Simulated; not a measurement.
# Ac_i (6-fold void) (+2) in a 48-atom cell of AcCl3 (P6_3/m), part 2 of 2

How does the lattice of AcCl3 (P6_3/m) respond to Ac_i (6-fold void) at charge +2, and which states lie at the filling edge? The model is a cell of 48 host atoms with 1 Ac put in.

Plane-wave PAW DFT, PBEsol; relaxation and single points of a defect supercell at fixed charge in a uniform background.

So far: Set-up; Relaxing the atoms, PBEsol.

### Step 3. Single point on the relaxed structure

Level of this step: plane-wave PAW DFT, PBEsol; single point of a charged defect supercell on the structure relaxed with PBEsol.

This run also reports how far each state near the gap is spread, and the spin density at the nuclei.

File qp2_M1.point/input.yaml:

```yaml
crystal:
  checkpoint: "../qp2_M1.relax.run"
  host: checkpoint
total_charge: 2
basis:
  ecutwfc: 420
  xc_grid: 2
hamiltonian:
  xc: pbesol
kpoints:
  mp_grid: { grid: [1, 1, 1], shift: [0.25, 0.25, 0.25] }
magnetization:
  spin_polarized: true
  initial_magnetization: 1
  spin_locking: { lock_magnetization: hard }
scf:
  occupations: { method: fixed }
  max_iter: 80
output:
  forces: true
  eigenvalues: true
  charged_corrections:
    epsilon: [3.43, 3.43, 3.72]
    static_epsilon: [7.27, 7.27, 9.66]
    defect_position: [0.0, 0.0, 0.25]
  eigenstates: { localisation: true }
  populations: true
  efg: {}
checkpoint:
  read: "../qp2_M1.relax.run"
  write: "../qp2_M1.point.run"
  compress: false
  write_wavefunctions: false
  write_every: 100000
```

The run is started by

```bash
dft run input.yaml --threads 4 --pin off --max-ram 7536MiB --backend cpu --events-out ev --progress --plain --runs-dir out
```

Numbers of over 12 decimals in the logs are rounded to 6 here.

Output:

```text
[...]
crystal.checkpoint: the structure is that of <dir>, a `relax` run, at its step 6: its result, under pbesol at a charge of 2 e; 49 atoms read, 0 with a starting moment; crystal.structure_sha256 for this input is
Ac: projections on atomic orbitals take those of the free atom [Xe 4f14] 5d10 5f0 6s2 6p6 6d1 7s2, of charge +0.00 (hamiltonian.pseudopotentials.projection_atoms); [...]
Ac: output.efg is read without spin–orbit coupling, which moves field gradients at and beside such atoms by some per cent and up to a factor of two; PAW files take it under magnetization.noncollinear and magnetization.spin_orbit
[...]
Crystal: 49 atoms, lattice volume = 1350.985 Å³
Basis set: ecut = 420 eV, 26359 PW (Γ), exchange–correlation on 200×200×144 points (8 copies of the dense FFT grid, shifted against one another)
Bands: 315, of which v1, the nominal top of the filled ones, is band 262 counted from 1 (261 counted from 0)
Symmetry: 1 space group operations
[...]
k-points: 1
[...]
Stability of the state it starts from, as read at its close in the collinear treatment: not read negative (Ritz values of 1 − χ₀K, real part plus size of imaginary part, from 0.79 to 1.1, by its mixing steps under no symmetry); [...]
Starting moments: Σ|m| = 1 μB on 49 of 49 sites; this step starts from the density that it was given
[...]
SCF iter   1: F=—  HF=-244485.798068 eV  |F-HF|=—  |Δ(HF+E_count)|=         —  Δρ=2.52e-7 (↑2.52e-7 ↓1.52e-7)  dr2=2.13e-9  dr2_m=1.69e-10  M=1.000 μB ∫|m|=1.099 μB  β_m=0.30  ethr=1.27e-12  ⟨swp⟩=4.5  Hψ=1571  notcnv=0
[...]
SCF iter   2: F=-244485.798068 eV  HF=-244485.798068 eV  |F-HF|=3.43e-9  |Δ(HF+E_count)|=   4.95e-9  Δρ=2.08e-7 (↑2.08e-7 ↓1.07e-7)  dr2=1.16e-9  dr2_m=1.29e-10  M=1.000 μB ∫|m|=1.099 μB  ethr=1.00e-12  ⟨swp⟩=2.0  Hψ=946  notcnv=0
SCF 1 converged in 2 iterations: F = -244485.798068 eV  dr2 = 1.16e-9
[...]
SCF converged after 2 iterations
[...]
Magnetization: 1.0000 μB (262.0000 up, 261.0000 down)
Absolute magnetization: 1.0956 μB (∫|ρ↑−ρ↓|, with the PAW one-centre terms)
[...]
Per-site moments (μB) at R_I (Å): [(0.00387293, 1.216396), (0.00377877, 1.209759), (0.020825, 1.228475), [... 46 left out ...]
Free energy (F): -244485.798068 eV
[...]
Internal energy: -244485.798068 eV  (E = F + TS)
E sigma→0 (E₀):  -244485.798068 eV
Fermi energy:    9.818016 (↑ 9.818016, ↓ 5.390080) eV
[...]
--- Forces (eV/Å), atoms counted from 1 ---
  atom   1  Ac    -0.00749729    -0.00038671     0.00176334
  atom   2  Ac    -0.01645267    -0.00805188    -0.00021277
  [... 6 atoms left out ...]
  atom   9  Cl    -0.00225149    -0.00127499    -0.00081951
  [... 2 atoms left out ...]
  atom  12  Cl    -0.00307903     0.00231999    -0.00262563
  atom  13  Cl     0.00423794    -0.00212011    -0.00290574
  [... 2 atoms left out ...]
  atom  16  Cl     0.00421719    -0.00344848     0.00314290
  [... 2 atoms left out ...]
  atom  19  Cl     0.00096286     0.00304244     0.00102570
  [... 4 atoms left out ...]
  atom  24  Cl    -0.00052207    -0.00093818     0.00141931
  [... 8 atoms left out ...]
  atom  33  Cl    -0.00079527    -0.00027881     0.00086052
  [... 3 atoms left out ...]
  atom  37  Cl     0.00284812    -0.00062027     0.00136604
  [... 10 atoms left out ...]
  atom  48  Cl     0.00082558    -0.00109590    -0.00208715
  atom  49  Ac    -0.00025792     0.00425316    -0.00008298
  max |Σ_I F_I| component: 3.56e-5 eV/Å
--- PAW observables at the nuclei: V_zz in 10²¹ V/m², potentials from the cell's mean, atoms counted from 1 ---
  [... 16 lines on atoms farther from the defect left out ...]
  atom   9  Cl V_zz =    +2.322700   η = 0.8345   by run symmetry: allowed
            electrostatic potential = -1776.651785 V   contact ρ = 24016.922449 e/Å³   contact ρ_s (e/Å³): all electrons -0.026171, valence -0.022228
  [... 4 lines on atoms farther from the defect left out ...]
  atom  12  Cl V_zz =    +2.524917   η = 0.9151   by run symmetry: allowed
[...]
atom  13  Cl V_zz =    +2.317168   η = 0.8414   by run symmetry: allowed
[...]
atom  16  Cl V_zz =    +2.525000   η = 0.9145   by run symmetry: allowed
[...]
atom  19  Cl V_zz =    -2.787069   η = 0.5561   by run symmetry: allowed
[...]
atom  24  Cl V_zz =    -2.797632   η = 0.5624   by run symmetry: allowed
[...]
atom  33  Cl V_zz =    -3.359052   η = 0.3050   by run symmetry: allowed
[...]
atom  37  Cl V_zz =    -3.360449   η = 0.3042   by run symmetry: allowed
[...]
atom  48  Cl V_zz =    -3.274896   η = 0.4294   by run symmetry: allowed
[...]
atom  49  Ac V_zz =   +39.126016   η = 0.2599   by run symmetry: allowed
[...]
F Makov-Payne    = n/a  (the rows are of the electrons' constant alone; dft place-levels tells what screens the charge)
[...]
--- Band table (eV) ---
[...]
--- Löwdin populations: 49 sites ---
  site symbol       q [e]    m [muB]
     0     Ac     20.5694     0.0166
     1     Ac     20.5784     0.0127
  [... 6 atoms left out ...]
     8     Cl      7.0111     0.0015
  [... 2 atoms left out ...]
    11     Cl      7.0171     0.0013
    12     Cl      7.0114     0.0015
  [... 2 atoms left out ...]
    15     Cl      7.0167     0.0013
  [... 2 atoms left out ...]
    18     Cl      7.0248     0.0013
  [... 4 atoms left out ...]
    23     Cl      7.0251     0.0013
  [... 8 atoms left out ...]
    32     Cl      7.1203    -0.0002
  [... 3 atoms left out ...]
    36     Cl      7.1209    -0.0002
  [... 10 atoms left out ...]
    47     Cl      7.1096     0.0006
    48     Ac     20.6301     0.6210
  spilling = 0.001662 (of n_electrons = 523.000000)
```

Wall time 41 s (4 threads of Arm Neoverse V2, shared host); peak memory 5 GiB.

States next to the filling edge at the first k-point, on the run's own zero (eigenstates.tsv). The participation number counts the atoms that a state is spread over, of 49; bands count from 0.

```tsv
spin	band	energy (eV)	occupation	participation	largest share on	share
down	255	5.248	1.00	28.4	Cl36	0.06
down	256	5.270	1.00	27.1	Cl44	0.07
down	257	5.290	1.00	31.4	Cl32	0.05
down	258	5.312	1.00	29.0	Cl48	0.05
down	259	5.351	1.00	31.2	Cl8	0.06
down	260	5.390	1.00	20.2	Cl23	0.12
down	261	10.180	0.00	7.4	Ac49	0.33
down	262	10.334	0.00	10.2	Ac49	0.27
down	263	10.483	0.00	5.3	Ac49	0.42
down	264	10.703	0.00	37.5	Ac49	0.06
down	265	10.846	0.00	30.1	Ac2	0.07
up	256	5.268	1.00	27.1	Cl20	0.07
up	257	5.287	1.00	31.3	Cl32	0.05
up	258	5.309	1.00	28.9	Cl48	0.05
up	259	5.349	1.00	31.2	Cl8	0.06
up	260	5.389	1.00	20.2	Cl23	0.12
up	261	9.818	1.00	6.5	Ac49	0.36
up	262	10.028	0.00	6.5	Ac49	0.36
up	263	10.333	0.00	3.9	Ac49	0.49
up	264	10.659	0.00	38.4	Ac49	0.05
up	265	10.809	0.00	35.3	Ac4	0.06
up	266	10.817	0.00	36.0	Ac1	0.06
```

Under PBEsol at one point at (¼, ¼, ¼), the highest filled state is spin up, spread over 6 of 49 atoms, and the lowest empty one, 0.21 eV above it, is spin up, spread over 6 of 49 atoms.

Löwdin populations of the atoms near the centre, and their excess over far atoms of the same element, which can also hold differences between inequivalent host sites (the log counts sites from 0):

```tsv
atom	distance from the centre (Å)	electrons	excess
Ac49	0.01	20.630	0.076
Cl24	2.92	7.025	-0.049
Cl9	2.92	7.011	-0.063
Cl12	2.92	7.017	-0.057
Cl16	2.92	7.017	-0.057
Cl13	2.93	7.011	-0.062
Cl19	2.93	7.025	-0.049
Cl33	4.25	7.120	0.046
```

The largest moments in the atoms' spheres: Ac49 0.16, Ac3 0.02, Ac5 0.02, Cl9 0.01, Cl13 0.01, Cl16 0.01 μB.

Isotropic hyperfine couplings from the contact spin densities (Fermi contact term with core polarisation, no dipolar part), the largest:

```tsv
atom	isotope	distance from the centre (Å)	contact spin density (e/Å³)	A (MHz)
Ac49	227Ac	0.01	-3.63	-313.9
Ac28	227Ac	5.57	0.701	60.7
Ac25	227Ac	5.57	0.700	60.6
Ac2	227Ac	4.68	0.528	45.7
Ac6	227Ac	4.67	0.526	45.5
Ac5	227Ac	4.58	-0.320	-27.7
Ac3	227Ac	4.58	-0.318	-27.6
Ac26	227Ac	5.57	0.306	26.5
Ac30	227Ac	5.57	0.304	26.4
Ac1	227Ac	4.66	0.152	13.2
```

From the caveats of place-levels on the PBEsol run of this state at one point at (¼, ¼, ¼), each cut to its opening words:

- charge +2 (1 μB): it parts from the run at its places by a charge that spreads by about 2.7 Å along one vector (2 Å or more is wide), by its potential at epsilon [3.43, 3.43, [...]
- charge +2 (1 μB): its alignment with the host at atomic sites is doubtful: the mean over the far sites moves by +0.1073 eV from their farther parts to their nearer, more than [...]
- charge +2 (1 μB): the far atoms show a dipole or second moment of the defect's charge, for which the correction takes or leaves out 0.108 eV: further moments aren't read, and [...]
- charge +2 (1 μB): its displacements don't fall off away from the defect: farther atoms stand 0.054 Å off the host's places

### Step 4. Outcome

```json
{"charge": "+2", "total moment": "1.00 μB, locked in the input", "energy gained in the first finished relaxation of this state as set up": "0.84 eV, from the start as set up", "largest displacement from the places given at the start": "0.15 Å", "neighbours of Ac49": "Cl 2.92, Cl 2.92, Cl 2.92, Cl 2.92, Cl 2.92, Cl 2.93 Å", "highest filled state at the first k-point": "spin up, spread over 6 of 49 atoms", "lowest empty state at the first k-point": "0.21 eV above it, spin up, spread over 6 of 49 atoms", "largest contact hyperfine coupling": "-314 MHz (227Ac, Ac49)"}
```

At charge +2 the cell relaxes by 0.84 eV from its start (a figure that depends in part on that start) in its first finished relaxation; after the last one (PBEsol) atoms stand up to 0.15 Å from the places given at the start; at the first k-point the highest filled state is spread over 6 of 49 atoms and the lowest empty one lies 0.21 eV above it. place-levels (PBEsol) holds charge +2 at 1 μB, and puts (+3/+2) at 4.20 eV (no change of the lowest state) and (+2/+1) at 3.90 eV (no change of the lowest state) above the valence top, with a gap of 4.94 eV. The energy fell by 0.840 eV from the randomly displaced start; against the sites as typed, Ac2 ends farthest off, by 0.15 Å, once the mean shift is taken out. Against a neutral run at the same places, place-levels reads the difference in charge as wide (2.75 Å where it is widest against the cell, wide from 1.98 Å); the carrier so read can be that of either run. Keep in mind: one k-point off the zone centre stands for the whole zone; the images are only 9.0 Å apart; PBEsol makes the gap too small and tends to spread out bound carriers; spin–orbit coupling, which can matter with heavy atoms, is left out.

[Logs are printed without paths, hosts, clocks, repeated set-up lines and the standing remarks that a program may print on its own settings, such as how far it seeks lower states.]

[Hosts, paths, dates, database ids (printed as entryN), source tags and the programs' standing remarks are cut or masked in the printed files.]

[A defect's name tells the site on which it was built; relaxed atoms can leave that site.]

[For some hosts the program warned that the k-mesh of the response run may be too coarse for force constants and the static dielectric constant; such warnings are not shown here.]
